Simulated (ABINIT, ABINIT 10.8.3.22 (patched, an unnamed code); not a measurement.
## K2S (Fm-3m): G0W0 with ABINIT, start to end

Aim: the G0W0 gap of K2S (Fm-3m) on PBE, step by step.

Program: ABINIT 10.8.3.22 (patched build). Level of theory: PBE and many-body steps on it, plane waves. Results are calculated unless marked as measured.

This is a report of a sequence of runs, with most program output left out.

### Step 1. Set-up

The structure is cubic, space group Fm-3m (No. 225). The conventional cell has a = 7.391 Å, b = 7.391 Å, c = 7.391 Å, α = 90.00°, β = 90.00°, γ = 90.00°. K has 4 S at 3.20 Å nearest. Nearest to S lie 8 K at 3.20 Å. Farther neighbours and most contacts between anions are not listed.

Structure file:

```cif
data_structure
_symmetry_space_group_name_H-M 'Fm-3m'
_symmetry_Int_Tables_number 225
_cell_length_a 7.3910
_cell_length_b 7.3910
_cell_length_c 7.3910
_cell_angle_alpha 90.000
_cell_angle_beta 90.000
_cell_angle_gamma 90.000
_cell_volume 403.75
loop_
_atom_site_label
_atom_site_type_symbol
_atom_site_symmetry_multiplicity
_atom_site_Wyckoff_symbol
_atom_site_fract_x
_atom_site_fract_y
_atom_site_fract_z
_atom_site_occupancy
K1 K 8 c 0.25000 0.75000 0.75000 1
S1 S 4 a 0.00000 0.00000 0.00000 1
```

The cell and positions come from the Crystallography Open Database and are kept as given unless a step says otherwise.

### Step 2. Ground state

This step: ABINIT 10.8.3.22 (patched build); DFT, PBE, plane waves, norm-conserving pseudopotentials.

The ground-state density comes first.

Contents of run.abi:

```
acell 3*1.0 Angstrom
rprim 
  -0.000000000000 3.695500000000 3.695500000000
  3.695500000000 -0.000000000000 3.695500000000
  3.695500000000 3.695500000000 -0.000000000000
ntypat 2
znucl 19 16
natom 3
typat 1 1 2
xred 
  0.250000000000 0.250000000000 0.250000000000
  0.750000000000 0.750000000000 0.750000000000
  0.000000000000 0.000000000000 0.000000000000
pp_dirpath "pseudos"
pseudos "K.upf, S.upf"
ecut 33
ngkpt 6 6 6
nshiftk 1
shiftk 0 0 0
kptopt 1
chksymbreak 0
nband 17
occopt 1
tolvrs 1e-10
nstep 60
prtwf 0
optforces 0
optstress 0
indata_prefix "in"
outdata_prefix "out"
tmpdata_prefix "tmp"
```

Run with:

```
> abinit run.abi > log
```

The job ended after 74 s (1 MPI rank of Arm Neoverse V1, shared host; peak memory 0.13 GiB).

This step gave:

| Quantity | Value |
| --- | --- |
| total energy | -1939.2211 eV |
| gap | 2.395 eV |
| k of the valence top | 0.5, 0.5, 0 |
| k of the conduction bottom | 0, 0, 0 |
| least direct gap | 2.597 eV |

The gap is indirect, with the least direct gap 0.20 eV higher.

### Step 3. Bands along the symmetry lines

Levels along a band path, at the cheap level, show where the edges lie and whether the meshes to come will hold them.

Contents of run.abi:

```
acell 3*1.0 Angstrom
rprim 
  -0.000000000000 3.695500000000 3.695500000000
  3.695500000000 -0.000000000000 3.695500000000
  3.695500000000 3.695500000000 -0.000000000000
ntypat 2
znucl 19 16
natom 3
typat 1 1 2
xred 
  0.250000000000 0.250000000000 0.250000000000
  0.750000000000 0.750000000000 0.750000000000
  0.000000000000 0.000000000000 0.000000000000
pp_dirpath "pseudos"
pseudos "K.upf, S.upf"
ecut 33
iscf -2
irdden 1
kptopt 0
nkpt 50
kpt 
  0.00000000 0.00000000 0.00000000
  0.06250000 0.00000000 0.06250000
  0.12500000 0.00000000 0.12500000
  0.18750000 0.00000000 0.18750000
  0.25000000 0.00000000 0.25000000
  0.31250000 0.00000000 0.31250000
  0.37500000 0.00000000 0.37500000
  0.43750000 0.00000000 0.43750000
  0.50000000 0.00000000 0.50000000
  0.51562500 0.03125000 0.51562500
  0.53125000 0.06250000 0.53125000
  0.54687500 0.09375000 0.54687500
  0.56250000 0.12500000 0.56250000
  0.57812500 0.15625000 0.57812500
  0.59375000 0.18750000 0.59375000
  0.60937500 0.21875000 0.60937500
  0.62500000 0.25000000 0.62500000
  0.37500000 0.37500000 0.75000000
  0.32812500 0.32812500 0.65625000
  0.28125000 0.28125000 0.56250000
  0.23437500 0.23437500 0.46875000
  0.18750000 0.18750000 0.37500000
  0.14062500 0.14062500 0.28125000
  0.09375000 0.09375000 0.18750000
  0.04687500 0.04687500 0.09375000
  0.00000000 0.00000000 0.00000000
  0.06250000 0.06250000 0.06250000
  0.12500000 0.12500000 0.12500000
  0.18750000 0.18750000 0.18750000
  0.25000000 0.25000000 0.25000000
  0.31250000 0.31250000 0.31250000
  0.37500000 0.37500000 0.37500000
  0.43750000 0.43750000 0.43750000
  0.50000000 0.50000000 0.50000000
  0.50000000 0.46875000 0.53125000
  0.50000000 0.43750000 0.56250000
  0.50000000 0.40625000 0.59375000
  0.50000000 0.37500000 0.62500000
  0.50000000 0.34375000 0.65625000
  0.50000000 0.31250000 0.68750000
  0.50000000 0.28125000 0.71875000
  0.50000000 0.25000000 0.75000000
  0.50000000 0.21875000 0.71875000
  0.50000000 0.18750000 0.68750000
  0.50000000 0.15625000 0.65625000
  0.50000000 0.12500000 0.62500000
  0.50000000 0.09375000 0.59375000
  0.50000000 0.06250000 0.56250000
  0.50000000 0.03125000 0.53125000
  0.50000000 0.00000000 0.50000000
istwfk *1
nband 19
nbdbuf 2
tolwfr 1e-08
nstep 40
prtwf 0
prtvol 0
indata_prefix "in"
outdata_prefix "out"
tmpdata_prefix "tmp"
```

Run with:

```
> abinit run.abi > log
```

Wall time 3 min (1 MPI rank); peak memory 0.17 GiB.

Numbers from this step:

```yaml
gap: 2.395 eV
k_of_the_valence_top: 0.5, 0, 0.5
k_of_the_conduction_bottom: 0, 0, 0
least_direct_gap: 2.597 eV
```

The gap is 2.395 eV, as in the run before at this level.

The electronic bands at the labelled points (eV, zero at the top of the highest filled band):

| point | band 9 | band 10 | band 11 | band 12 | band 13 | band 14 | band 15 | band 16 |
| --- | --- | --- | --- | --- | --- | --- | --- | --- |
| Γ | -9.62 | -0.20 | -0.20 | -0.20 | 2.40 | 5.47 | 5.47 | 7.48 |
| halfway | -9.48 | -0.59 | -0.10 | -0.10 | 3.69 | 5.01 | 5.93 | 6.52 |
| X | -9.37 | -0.75 | 0.00 | 0.00 | 3.52 | 5.30 | 6.62 | 6.62 |
| halfway | -9.37 | -0.69 | -0.06 | 0.00 | 3.57 | 5.36 | 6.50 | 6.65 |
| U | -9.37 | -0.55 | -0.21 | -0.02 | 3.74 | 5.47 | 6.32 | 6.72 |
| jump to K | -9.37 | -0.55 | -0.21 | -0.02 | 3.74 | 5.47 | 6.32 | 6.72 |
| halfway | -9.48 | -0.51 | -0.16 | -0.12 | 3.80 | 5.41 | 5.57 | 6.77 |
| Γ | -9.62 | -0.20 | -0.20 | -0.20 | 2.40 | 5.47 | 5.47 | 7.48 |
| halfway | -9.51 | -0.49 | -0.14 | -0.14 | 3.45 | 5.58 | 5.58 | 6.48 |
| L | -9.42 | -0.62 | -0.07 | -0.07 | 4.73 | 5.04 | 5.82 | 5.82 |
| halfway | -9.39 | -0.50 | -0.23 | -0.04 | 4.10 | 5.48 | 5.98 | 6.15 |
| W | -9.37 | -0.38 | -0.38 | -0.01 | 3.72 | 5.78 | 5.78 | 6.74 |
| halfway | -9.37 | -0.64 | -0.11 | -0.01 | 3.61 | 5.43 | 6.28 | 6.83 |
| X | -9.37 | -0.75 | 0.00 | 0.00 | 3.52 | 5.30 | 6.62 | 6.62 |

### Step 4. Empty states on the mesh, 2×2×2 mesh, 67 bands

The sums over transitions need many empty states on a uniform mesh; this step solves for them.

Contents of run.abi:

```
acell 3*1.0 Angstrom
rprim 
  -0.000000000000 3.695500000000 3.695500000000
  3.695500000000 -0.000000000000 3.695500000000
  3.695500000000 3.695500000000 -0.000000000000
ntypat 2
znucl 19 16
natom 3
typat 1 1 2
xred 
  0.250000000000 0.250000000000 0.250000000000
  0.750000000000 0.750000000000 0.750000000000
  0.000000000000 0.000000000000 0.000000000000
pp_dirpath "pseudos"
pseudos "K.upf, S.upf"
ecut 33
ngkpt 2 2 2
nshiftk 1
shiftk 0 0 0
kptopt 1
chksymbreak 0
iscf -2
irdden 1
istwfk *1
nband 67
nbdbuf 6
tolwfr 1e-09
nstep 60
prtvol 0
indata_prefix "in"
outdata_prefix "out"
tmpdata_prefix "tmp"
```

Run with:

```
> abinit run.abi > log
```

Elapsed: 32 s, on 1 MPI rank; peak memory 0.09 GiB.

This step gave:

```
gap                                                           : 2.395 eV
k of the valence top                                          : 0.5, 0.5, 0
k of the conduction bottom                                    : 0, 0, 0
least direct gap                                              : 2.597 eV
k points computed                                             : 3
lowest point of the top converged band, above the valence top : 28.39 eV
```

On this mesh the gap is 2.395 eV.

### Step 5. Screening, 2×2×2 mesh, 61 bands, screening to 98 eV

The RPA dielectric matrix is built and inverted for each q.

This step: RPA screening on PBE, plane waves, norm-conserving pseudopotentials.

run.abi, as its differences from that of step 4:

```diff
@@ -21,10 +21,11 @@
 chksymbreak 0
-iscf -2
-irdden 1
 istwfk *1
-nband 67
-nbdbuf 6
-tolwfr 1e-09
-nstep 60
-prtvol 0
+occopt 1
+irdwfk 1
+optdriver 3
+nband 61
+ecuteps 3.6
+inclvkb 2
+awtr 1
+symchi 1
 indata_prefix "in"
```

Run with:

```
> abinit run.abi > log
```

The job ended after 11 s (1 MPI rank; peak memory 0.25 GiB).

This step gave:

- ε∞ with local fields, on this mesh, along the program's q direction: 3.401
- the same without local fields: 4.171
- plasma frequency: 18.11 eV
- plane waves in the screening matrix: 229

Local fields lower ε∞ by 18 %. On a Γ-centred mesh this coarse the value itself is usually too large, while a short band sum pulls it down.

### Step 6. Self-energy, 2×2×2 mesh, 61 bands, screening to 98 eV

The self-energy is evaluated for the states that the input lists, and the levels follow from it, in one-shot runs by the linearised quasiparticle equation.

This step: G0W0 on PBE, plane waves, norm-conserving pseudopotentials.

run.abi, as its differences from that of step 5:

```diff
@@ -24,8 +24,17 @@
 irdwfk 1
-optdriver 3
+optdriver 4
 nband 61
+gwcalctyp 0
+ecutsigx 33
+symsigma 1
+nkptgw 2
+kptgw 
+  0.5000000000 0.5000000000 0.0000000000
+  0.0000000000 0.0000000000 0.0000000000
+bdgw 
+  11 14
+  10 15
 ecuteps 3.6
-inclvkb 2
-awtr 1
-symchi 1
+irdscr 1
+ppmodel 1
 indata_prefix "in"
```

Run with:

```
> abinit run.abi > log
```

The job ended after 9.5 s (1 MPI rank; peak memory 0.27 GiB).

Numbers from this step:

```
G0W0 gap on the points computed              : 3.711 eV
starting gap on the mesh                     : 2.395 eV
k of the valence top                         : 0.5, 0.5, 0
k of the conduction bottom                   : 0, 0, 0
Z at the valence top                         : 0.788
Z at the conduction bottom                   : 0.843
least direct G0W0 gap on the computed points : 3.903 eV
```

The gap on the mesh goes from 2.40 eV to 3.71 eV, a correction of +1.32 eV.

Limits: finite bands, cutoff and mesh; coarse k mesh. v1 is the top filled band, c1 the lowest empty one. The levels before and after the correction (eV, zero at the valence-band top of each column):

|  | conduction bottom | valence top |
| --- | --- | --- |
| Kohn-Sham | 2.40 | 0.00 |
| G0W0 | 3.71 | 0.00 |

|  | level | energy (eV) |
| --- | --- | --- |
| Kohn-Sham | (0.5 0.5 0) v2-v1 | 0.000 |
| Kohn-Sham | (0.5 0.5 0) c1 | 3.516 |
| Kohn-Sham | (0.5 0.5 0) c2 | 5.303 |
| Kohn-Sham | Γ v3-v1 | -0.201 |
| Kohn-Sham | Γ c1 | 2.395 |
| Kohn-Sham | Γ c2-c3 | 5.467 |
| G0W0 | (0.5 0.5 0) v2-v1 | 0.000 |
| G0W0 | (0.5 0.5 0) c1 | 4.835 |
| G0W0 | (0.5 0.5 0) c2 | 7.522 |
| G0W0 | Γ v3-v1 | -0.192 |
| G0W0 | Γ c1 | 3.711 |
| G0W0 | Γ c2-c3 | 7.980 |

### Step 7. Where the time went

Times are wall times on 1 MPI rank of Arm Neoverse V1, shared host, good to a factor of about two.

| step | time | share | memory (GiB) |
| --- | --- | --- | --- |
| ground state | 74 s | 24 % | 0.13 |
| bands along the symmetry lines | 3 min | 59 % | 0.17 |
| empty states on the mesh | 32 s | 10 % | 0.09 |
| screening | 11 s | 4 % | 0.25 |
| self-energy | 9.5 s | 3 % | 0.27 |

### Step 8. Summary of results

* PBE gap: 2.40 eV, indirect
* G0W0 gap on the mesh: 3.71 eV
* GW settings: 2×2×2 mesh, 61 bands, screening to 98 eV, Godby-Needs plasmon pole
* known limits: not at the basis limit; coarse k mesh

What this shows: G0W0 moves the gap on the mesh from 2.40 eV to 3.71 eV (+1.32 eV), with Z of 0.79 and 0.84 at the edges. Local fields lower the RPA ε∞ on this mesh from 4.17 to 3.40; a Γ-centred mesh this coarse tends to raise both, most where the direct gap is narrow, while a short band sum lowers them. Only 2 of the mesh's irreducible points were corrected, so a valley elsewhere could overtake. The dearest step here is «bands along the symmetry lines». Bands and cutoff are finite, so the gap is not at the basis limit. The miss can reach some tenths of an eV and take either sign; the mesh is an error of its own. In the G0W0 run levels were corrected at 2 k points alone, so a gap called «on the mesh» is the least over those, and an edge elsewhere would be missed. The 2×2×2 mesh is coarse for this cell, which bears on the long-range parts of exchange and screening.

[Paths, hosts, dates, memory and timing lines, banners, echoed tables and standing remarks are left out of the program output.]

[Logs are printed without paths, hosts, clocks, repeated set-up lines and the standing remarks that a program may print on its own settings, such as how far it seeks lower states.]

[Runs of the session that timed out or met a known fault of the program may be left out.]

[Hosts, paths, dates, database ids (printed as entryN), source tags and the programs' standing remarks are cut or masked in the printed files.]

[G0W0 gaps are taken among the corrected bands and points alone; a level outside them can change the order at an edge.]

[Where the unnamed code stands beside ABINIT at settings called matched, ABINIT's density can come from a denser mesh and the files from another edition; pairs whose starting gaps differed by over 0.03 eV were left out, so agreement reads better than it is.]
